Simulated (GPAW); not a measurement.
# K on a Na site in NaTiS2: the K K absorption edge, part 3 of 3

What would an atomic-resolution core-loss or X-ray measurement see at and around this defect? System: K on a Na site in NaTiS2.

GPAW 26.7.0; X-ray absorption from dipole matrix elements to empty bands, plane-wave PAW PBE.

So far. Step 5 (Spectrum with XCH, K atom 13): Main maxima below 25 eV (height): 2.4 eV (0.67), 4.1 eV (1.19), 7.4 eV (1.23), 11.0 eV (1.20) and 19.8 eV (1.62). A K edge sees empty p states on the absorber. Step 5 (Spectrum with XCH, K atom 13): The total-energy difference is 3621.93 eV. One term is added: -19.86 eV, since the hole is spin-paired here and a spin-polarised one costs that much less in the free atom (computed apart). The photon energy is then 3602.07 eV.

### Step 7. Spectrum with XCH, S atom 7

The holes are 6.9 Å apart. The excited electron is kept in the cell, where it fills the lowest empty states and screens the hole. After the field has converged, empty bands are computed with the density fixed and the dipole matrix elements are summed.

The absorber has 1 Ti at 2.43 Å, 2 Ti at 2.47 Å, 2 Na at 2.82 Å and 1 K at 2.85 Å (distorted octahedral; 2.9 Å from the defect atom).

xas.py

```python
import numpy as np
from ase import Atoms
from ase.parallel import parprint, paropen
from gpaw import GPAW, PW, FermiDirac, Mixer, MixerDif, setup_paths
from gpaw.test import gen
setup_paths.insert(0, '.')
gen('S', name='fch1s', xcname='PBE', corehole=(1, 0, 1), write_xml=True)
from gpaw.mpi import world
world.barrier()

atoms = Atoms('Ti4S8KNa3',
    cell=[[-3.469, 6.00848425, 0],
     [-3.469, -6.00848425, 0],
     [0, 4.00565617, 6.86]],
    scaled_positions=[[0.9992375, 0.0009366, 0.9988317],
     [0.0003749, 0.50133, 0.9996427],
     [0.5001992, 0.5004118, 0.9999746],
     [0.5003824, 0.0004923, 0.0001795],
     [0.2623512, 0.7383416, 0.2134579],
     [0.2578907, 0.2329031, 0.2068468],
     [0.7673905, 0.2347046, 0.2080775],
     [0.7678488, 0.7438251, 0.207513],
     [0.7379188, 0.2624523, 0.7866539],
     [0.7404503, 0.7661921, 0.7913673],
     [0.233236, 0.7678318, 0.7918243],
     [0.2335072, 0.2594647, 0.7910935],
     [0.4999889, 0.5009193, 0.4979364],
     [0.5000225, 0.0005477, 0.5000817],
     [0.0001624, 0.0001879, 0.5000491],
     [0.9999327, 0.5000947, 0.5001568]],
    pbc=True)
atoms.calc = calc = GPAW(legacy_gpaw=True, mode=PW(400), xc='PBE', setups={6: 'fch1s'},
    kpts={'size': (3, 3, 2), 'gamma': True}, occupations=FermiDirac(0.1),
    charge=-1, mixer=Mixer(0.1, 5, 50), maxiter=150,
    convergence={'density': 0.0001}, txt='scf.txt')
energy = atoms.get_potential_energy() + calc.get_reference_energy()
ef = calc.get_fermi_level()
out = dict(energy=energy, fermi=ef, forces=atoms.get_forces().tolist())
parprint(f'all-electron energy {energy:.4f} eV, Fermi level {ef:.4f} eV')
ev = np.array([[calc.get_eigenvalues(k, s) for k in range(len(calc.get_ibz_k_points()))] for s in range(calc.get_number_of_spins())])
out['homo'], out['lumo'], out['counts'] = ev[ev < ef].max(), ev[ev > ef].min(), sorted(set((ev < ef).sum((0, 2)).tolist()))
out['filled'] = (ev[:, 0] < ef).sum(1).tolist()

from ase.units import Ha
from gpaw.xas import dipole_matrix_elements
nb = int(calc.get_number_of_electrons() / 2) + 155
top, nb = nb, nb + 8 + nb // 12
nscf = calc.fixed_density(kpts={'size': (3, 3, 3), 'gamma': True}, nbands=nb,
    convergence={'bands': top, 'eigenstates': 1e-5}, maxiter=60, txt='nscf.txt')
cell = atoms.cell.array
ops = [cell.T @ U.T @ np.linalg.inv(cell.T) for U in nscf.wfs.kd.symmetry.op_scc]
E = np.arange(-6, 28, 0.1)
fwhm = np.interp(E, [4, 25], [0.9, 3.5])
Y, X, zero, highest = 0, 0, 1e9, 1e9
for spin in range(nscf.get_number_of_spins()):
    wfs = nscf.wfs
    A = dipole_matrix_elements(wfs.setups[6])
    eps = np.zeros((wfs.kd.nibzkpts, nb))
    d = np.zeros((3, A.shape[1], wfs.kd.nibzkpts, nb), complex)
    for kpt in wfs.kpt_u:
        if kpt.s == spin and 6 in kpt.P_ani:
            eps[kpt.k] = kpt.eps_n * Ha
            d[:, :, kpt.k] = (kpt.weight * wfs.nspins / 2) ** 0.5 * np.inner(A, kpt.P_ani[6])
    world.sum(eps)
    world.sum(d)
    T = np.einsum('amkn,bmkn->abkn', d, d.conj()).real
    T = sum(np.einsum('ai,ijkn,bj->abkn', R, T, R) for R in ops) / len(ops)
    empty = eps > ef
    zero, highest = min(zero, eps[empty].min()), min(highest, eps[:, top - 1].min())
    lines = [(eps, T, empty)] if spin == 0 else lines + [(eps, T, empty)]
for eps, T, empty in lines:
    f = np.einsum('aakn->akn', T).reshape(3, -1)
    x = eps.ravel() - zero
    w = np.interp(x, E, fwhm) / 2.35482
    g = np.exp(-0.5 * ((E[:, None] - x) / w) ** 2) / (w * (2 * np.pi) ** 0.5)
    Y = Y + (f * empty.ravel()) @ g.T
    X = X + (f * ~empty.ravel()) @ g.T
out.update(E=E.round(2).tolist(), xas=Y.tolist(), xes=X.tolist(), zero=zero, valid=highest - zero, nk=len(eps), nb=nb)
for i in range(0, len(E), 10):
    parprint(f'{E[i]:7.2f}', *(f'{v:10.3e}' for v in Y[:, i]))
import json
with paropen('out.json', 'w') as f:
    json.dump(out, f)
```

Launch:

```bash
OMP_NUM_THREADS=1 mpirun -n 4 gpaw python xas.py
```

Numbers of over 12 decimals in the logs are rounded to 6 here.

The program printed:

```text
Input parameters:
  charge: -1
  convergence: {density: 0.0001}
  kpts: {gamma: True,
         size: (3, 3, 2)}
  maxiter: 150
  mixer: {backend: pulay,
          beta: 0.1,
          method: separate,
          nmaxold: 5,
          weight: 50}
  mode: {ecut: 400.0,
         name: pw}
  occupations: {fixmagmom: False,
                name: fermi-dirac,
                width: 0.1}
  setups: {6: fch1s}
  xc: PBE

[...]
*p    :     0.281008
*d    :     0.000000
--------------------------------

Diagonalizing with gridspacing h=0.050

state   all-electron     PAW
-------------------------------
3s:      -1.143740    -1.144551
3p:      -0.718992    -0.719674
*d:                   -0.150764
*f:                   -0.016520
-------------------------------
all-electron energy -206997.7224 eV, Fermi level 7.1130 eV
[...]
26.00  2.018e-06  2.155e-06  1.958e-06
  27.00  2.055e-06  2.311e-06  1.920e-06
[key lines of the parts left out:]
Converged after 23 iterations.
Dipole moment: (0.114456, 0.925444, -0.070193) |e|*Ang
Free energy:    -96.958526
Fermi level: 7.11300
```

Wall time 3.2 min (4 MPI ranks of Arm Neoverse V2, shared host); peak memory 0.49 GiB; 13 min of CPU time.

The S K spectrum, S atom 7, excited-electron core hole (neutral cell) (energy from the lowest empty level; intensity scaled to a mean of 1 over the first 20 eV):

| E (eV) | isotropic | ε ∥ x | ε ∥ y | ε ∥ z |
| --- | --- | --- | --- | --- |
| -2.00 | 0.00 | 0.00 | 0.00 | 0.00 |
| -1.25 | 0.00 | 0.00 | 0.00 | 0.00 |
| -0.50 | 0.08 | 0.08 | 0.10 | 0.07 |
| 0.25 | 0.57 | 0.64 | 0.69 | 0.39 |
| 1.00 | 0.74 | 0.88 | 0.84 | 0.50 |
| 1.75 | 1.04 | 1.37 | 1.23 | 0.52 |
| 2.50 | 1.07 | 0.92 | 1.17 | 1.14 |
| 3.25 | 0.63 | 0.32 | 0.24 | 1.33 |
| 4.00 | 0.86 | 0.65 | 0.32 | 1.59 |
| 4.75 | 0.57 | 0.54 | 0.36 | 0.81 |
| 5.50 | 0.81 | 0.89 | 0.85 | 0.70 |
| 6.25 | 1.19 | 1.25 | 1.29 | 1.04 |
| 7.00 | 1.40 | 1.34 | 1.42 | 1.43 |
| 7.75 | 1.40 | 1.29 | 1.43 | 1.50 |
| 8.50 | 1.49 | 1.44 | 1.63 | 1.39 |
| 9.25 | 1.51 | 1.63 | 1.71 | 1.20 |
| 10.00 | 1.43 | 1.67 | 1.55 | 1.08 |
| 10.75 | 1.23 | 1.29 | 1.24 | 1.16 |
| 11.50 | 1.03 | 0.92 | 0.95 | 1.22 |
| 12.25 | 0.91 | 0.75 | 0.77 | 1.23 |
| 13.00 | 0.87 | 0.69 | 0.72 | 1.19 |
| 13.75 | 0.85 | 0.78 | 0.75 | 1.03 |
| 14.50 | 0.89 | 0.95 | 0.85 | 0.87 |
| 15.25 | 0.92 | 1.03 | 0.96 | 0.76 |
| 16.00 | 0.88 | 0.98 | 0.95 | 0.71 |
| 16.75 | 0.83 | 0.90 | 0.87 | 0.72 |
| 17.50 | 0.84 | 0.89 | 0.85 | 0.78 |
| 18.25 | 0.90 | 0.95 | 0.89 | 0.86 |
| 19.00 | 0.97 | 1.03 | 0.96 | 0.93 |
| 19.75 | 1.02 | 1.06 | 1.02 | 0.98 |
| 20.50 | 1.02 | 1.03 | 1.03 | 1.01 |
| 21.25 | 0.97 | 0.94 | 0.99 | 0.99 |
| 22.00 | 0.89 | 0.82 | 0.91 | 0.93 |
| 22.75 | 0.79 | 0.72 | 0.81 | 0.86 |
| 23.50 | 0.74 | 0.67 | 0.73 | 0.81 |
| 24.25 | 0.74 | 0.69 | 0.73 | 0.81 |
| 25.00 | 0.79 | 0.75 | 0.78 | 0.82 |
| 25.75 | 0.84 | 0.82 | 0.87 | 0.82 |

Main maxima below 24 eV (height): 0.8 eV (0.78), 2.1 eV (1.30), 3.9 eV (0.87), 9.2 eV (1.51), 15.2 eV (0.92) and 20.1 eV (1.03). A K edge sees empty p states; the first features are S p mixed into the empty d states of the Ti neighbours, and the broad ones above probably into the cations' higher empty bands.

The total-energy difference is 2482.89 eV. One term is added: -16.94 eV, since the hole is spin-paired here and a spin-polarised one costs that much less in the free atom (computed apart). The photon energy is then 2465.95 eV. The functional leaves an error of a few eV in such absolute values.

### Step 8. Spectrum with XCH, S atom 9

The holes are 6.9 Å apart. The excited electron is kept in the cell, where it fills the lowest empty states and screens the hole. After the field has converged, empty bands are computed with the density fixed and the dipole matrix elements are summed.

The absorber has 3 Ti at 2.48 Å and 3 Na at 2.81 Å (distorted octahedral; 4.5 Å from the defect atom).

xas.py, as its differences from that of step 7:

```diff
@@ -31,3 +31,3 @@
     pbc=True)
-atoms.calc = calc = GPAW(legacy_gpaw=True, mode=PW(400), xc='PBE', setups={6: 'fch1s'},
+atoms.calc = calc = GPAW(legacy_gpaw=True, mode=PW(400), xc='PBE', setups={8: 'fch1s'},
     kpts={'size': (3, 3, 2), 'gamma': True}, occupations=FermiDirac(0.1),
@@ -56,3 +56,3 @@
     wfs = nscf.wfs
-    A = dipole_matrix_elements(wfs.setups[6])
+    A = dipole_matrix_elements(wfs.setups[8])
     eps = np.zeros((wfs.kd.nibzkpts, nb))
@@ -60,5 +60,5 @@
     for kpt in wfs.kpt_u:
-        if kpt.s == spin and 6 in kpt.P_ani:
+        if kpt.s == spin and 8 in kpt.P_ani:
             eps[kpt.k] = kpt.eps_n * Ha
-            d[:, :, kpt.k] = (kpt.weight * wfs.nspins / 2) ** 0.5 * np.inner(A, kpt.P_ani[6])
+            d[:, :, kpt.k] = (kpt.weight * wfs.nspins / 2) ** 0.5 * np.inner(A, kpt.P_ani[8])
     world.sum(eps)
```

The program printed:

```text
Input parameters:
  charge: -1
  convergence: {density: 0.0001}
  kpts: {gamma: True,
         size: (3, 3, 2)}
  maxiter: 150
  mixer: {backend: pulay,
          beta: 0.1,
          method: separate,
          nmaxold: 5,
          weight: 50}
  mode: {ecut: 400.0,
         name: pw}
  occupations: {fixmagmom: False,
                name: fermi-dirac,
                width: 0.1}
  setups: {8: fch1s}
  xc: PBE

[...]
*p    :     0.281008
*d    :     0.000000
--------------------------------

Diagonalizing with gridspacing h=0.050

state   all-electron     PAW
-------------------------------
3s:      -1.143740    -1.144551
3p:      -0.718992    -0.719674
*d:                   -0.150764
*f:                   -0.016520
-------------------------------
all-electron energy -206997.6834 eV, Fermi level 7.1069 eV
[...]
26.00  1.930e-06  1.933e-06  1.804e-06
  27.00  1.993e-06  1.997e-06  1.818e-06
[key lines of the parts left out:]
Converged after 25 iterations.
Dipole moment: (0.112941, 1.404624, 0.738133) |e|*Ang
Free energy:    -96.919726
Fermi level: 7.10687
```

The job ended after 3.4 min (4 MPI ranks; peak memory 0.49 GiB; 14 min of CPU time).

The S K spectrum, S atom 9, excited-electron core hole (neutral cell) (energy from the lowest empty level; intensity scaled to a mean of 1 over the first 20 eV):

| E (eV) | isotropic | ε ∥ x | ε ∥ z |
| --- | --- | --- | --- |
| -2.0 | 0.00 | 0.00 | 0.00 |
| -1.4 | 0.00 | 0.00 | 0.00 |
| -0.8 | 0.02 | 0.03 | 0.02 |
| -0.2 | 0.28 | 0.31 | 0.23 |
| 0.4 | 0.65 | 0.75 | 0.46 |
| 1.0 | 0.71 | 0.82 | 0.47 |
| 1.6 | 0.92 | 1.15 | 0.47 |
| 2.2 | 1.20 | 1.37 | 0.86 |
| 2.8 | 0.68 | 0.43 | 1.18 |
| 3.4 | 0.82 | 0.33 | 1.79 |
| 4.0 | 1.13 | 0.59 | 2.22 |
| 4.6 | 0.76 | 0.58 | 1.12 |
| 5.2 | 0.60 | 0.59 | 0.62 |
| 5.8 | 0.90 | 0.96 | 0.79 |
| 6.4 | 1.19 | 1.27 | 1.02 |
| 7.0 | 1.32 | 1.35 | 1.26 |
| 7.6 | 1.31 | 1.33 | 1.28 |
| 8.2 | 1.42 | 1.52 | 1.23 |
| 8.8 | 1.56 | 1.73 | 1.20 |
| 9.4 | 1.50 | 1.72 | 1.05 |
| 10.0 | 1.34 | 1.52 | 0.99 |
| 10.6 | 1.16 | 1.23 | 1.03 |
| 11.2 | 1.00 | 0.97 | 1.07 |
| 11.8 | 0.92 | 0.83 | 1.12 |
| 12.4 | 0.90 | 0.75 | 1.21 |
| 13.0 | 0.89 | 0.70 | 1.28 |
| 13.6 | 0.89 | 0.72 | 1.23 |
| 14.2 | 0.93 | 0.83 | 1.13 |
| 14.8 | 0.95 | 0.91 | 1.02 |
| 15.4 | 0.94 | 0.94 | 0.92 |
| 16.0 | 0.90 | 0.94 | 0.83 |
| 16.6 | 0.87 | 0.91 | 0.78 |
| 17.2 | 0.85 | 0.88 | 0.77 |
| 17.8 | 0.86 | 0.88 | 0.81 |
| 18.4 | 0.91 | 0.94 | 0.87 |
| 19.0 | 1.00 | 1.03 | 0.93 |
| 19.6 | 1.06 | 1.11 | 0.97 |
| 20.2 | 1.08 | 1.14 | 0.98 |
| 20.8 | 1.04 | 1.09 | 0.94 |
| 21.4 | 0.95 | 0.99 | 0.88 |
| 22.0 | 0.83 | 0.85 | 0.80 |
| 22.6 | 0.72 | 0.72 | 0.72 |
| 23.2 | 0.64 | 0.62 | 0.67 |
| 23.8 | 0.61 | 0.59 | 0.66 |
| 24.4 | 0.64 | 0.62 | 0.67 |
| 25.0 | 0.69 | 0.68 | 0.71 |
| 25.6 | 0.75 | 0.75 | 0.73 |
| 26.2 | 0.79 | 0.81 | 0.75 |

Main maxima below 24 eV (height): 2.1 eV (1.23), 4.0 eV (1.13), 8.9 eV (1.56), 14.8 eV (0.95) and 20.1 eV (1.09). 

The total-energy difference is 2482.93 eV. With the free-atom term of -16.94 eV for this edge, the photon energy is 2465.99 eV.

### Step 9. Site by site

| atom | surroundings | onset shift (eV) | energy of the highest intensity below 24 eV |
| --- | --- | --- | --- |
| 7 | 1 Ti at 2.43 Å, 2 Ti at 2.47 Å, 2 Na at 2.82 Å and 1 K at 2.85 Å (distorted octahedral; 2.9 Å from the defect atom) | +0.00 | 9.2 |
| 9 | 3 Ti at 2.48 Å and 3 Na at 2.81 Å (distorted octahedral; 4.5 Å from the defect atom) | +0.04 | 8.9 |

On one energy scale, from the first site's zero:

| E (eV) | atom 7 | atom 9 |
| --- | --- | --- |
| -2.0 | 0.00 | 0.00 |
| -1.0 | 0.00 | 0.01 |
| 0.0 | 0.39 | 0.40 |
| 1.0 | 0.74 | 0.71 |
| 2.0 | 1.27 | 1.21 |
| 3.0 | 0.64 | 0.63 |
| 4.0 | 0.86 | 1.13 |
| 5.0 | 0.57 | 0.58 |
| 6.0 | 1.08 | 0.99 |
| 7.0 | 1.40 | 1.32 |
| 8.0 | 1.43 | 1.36 |
| 9.0 | 1.51 | 1.56 |
| 10.0 | 1.43 | 1.35 |
| 11.0 | 1.16 | 1.06 |
| 12.0 | 0.94 | 0.91 |
| 13.0 | 0.87 | 0.89 |
| 14.0 | 0.86 | 0.91 |
| 15.0 | 0.92 | 0.95 |
| 16.0 | 0.88 | 0.91 |
| 17.0 | 0.83 | 0.85 |
| 18.0 | 0.88 | 0.87 |
| 19.0 | 0.97 | 0.99 |
| 20.0 | 1.03 | 1.08 |
| 21.0 | 0.99 | 1.02 |
| 22.0 | 0.89 | 0.84 |
| 23.0 | 0.77 | 0.66 |
| 24.0 | 0.73 | 0.61 |
| 25.0 | 0.79 | 0.69 |
| 26.0 | 0.85 | 0.78 |

### Step 10. Results

| Item | Value |
| --- | --- |
| absorber and edge | K K, atom 13 of the ground-state input (counted from 1) |
| surroundings | 3 S at 2.85 Å and 3 S at 2.86 Å (distorted octahedral; the defect atom itself) |
| highest intensity below 24 eV | 19.8 eV above the zero, height 1.62 |
| photon energy of the zero, with the added terms | 3602.1 eV (raw 3621.9 eV; uncertain by a few eV) |

What this shows: The K K edge of atom 13, with 3 S at 2.85 Å and 3 S at 2.86 Å (distorted octahedral; the defect atom itself), has its highest intensity of the first 24 eV at 19.8 eV above the zero, near 3622 eV in photon energy (uncertain by a few eV), 1.6 times the mean level of the first 20 eV (Gaussian full width 0.9 eV up to 4 eV, rising linearly to 3.5 eV at 25 eV). The S K spectra of the 2 sites differ in shape by up to 8 % r.m.s. after the best shift, and their zeros spread over 0.04 eV. At the K K edge of atom 13 polarisation matters most near 3.9 eV, where the curves differ by 1.3 on this scale. The cell shows no gap over 0.35 eV; the host's own band filling, the defect's levels or the functional may be the cause. In so small a cell the defects form an ordered array, and no site is far from one. The mesh is coarse (0.36 Å⁻¹ between points), so small maxima may be mesh ripples. Lifetime broadening is put in by hand, and intensities beyond about 20 eV depend on it and on the partial waves.

[Banner, clock and machine lines of the logs are left out without a mark of their own.]

[Logs are printed without paths, hosts, clocks, repeated set-up lines and the standing remarks that a program may print on its own settings, such as how far it seeks lower states.]

[Hosts, paths, dates, database ids (printed as entryN), source tags and the programs' standing remarks are cut or masked in the printed files.]

[Lists of maxima count a maximum above −3 eV only where it reaches 4 % of the highest in the window and stands out from its surroundings by 2 % of it (1.5 % where it reaches 55 %); shoulders and weaker maxima are passed over, and of the rest the first, up to two pre-edge ones and the few strongest are named.]
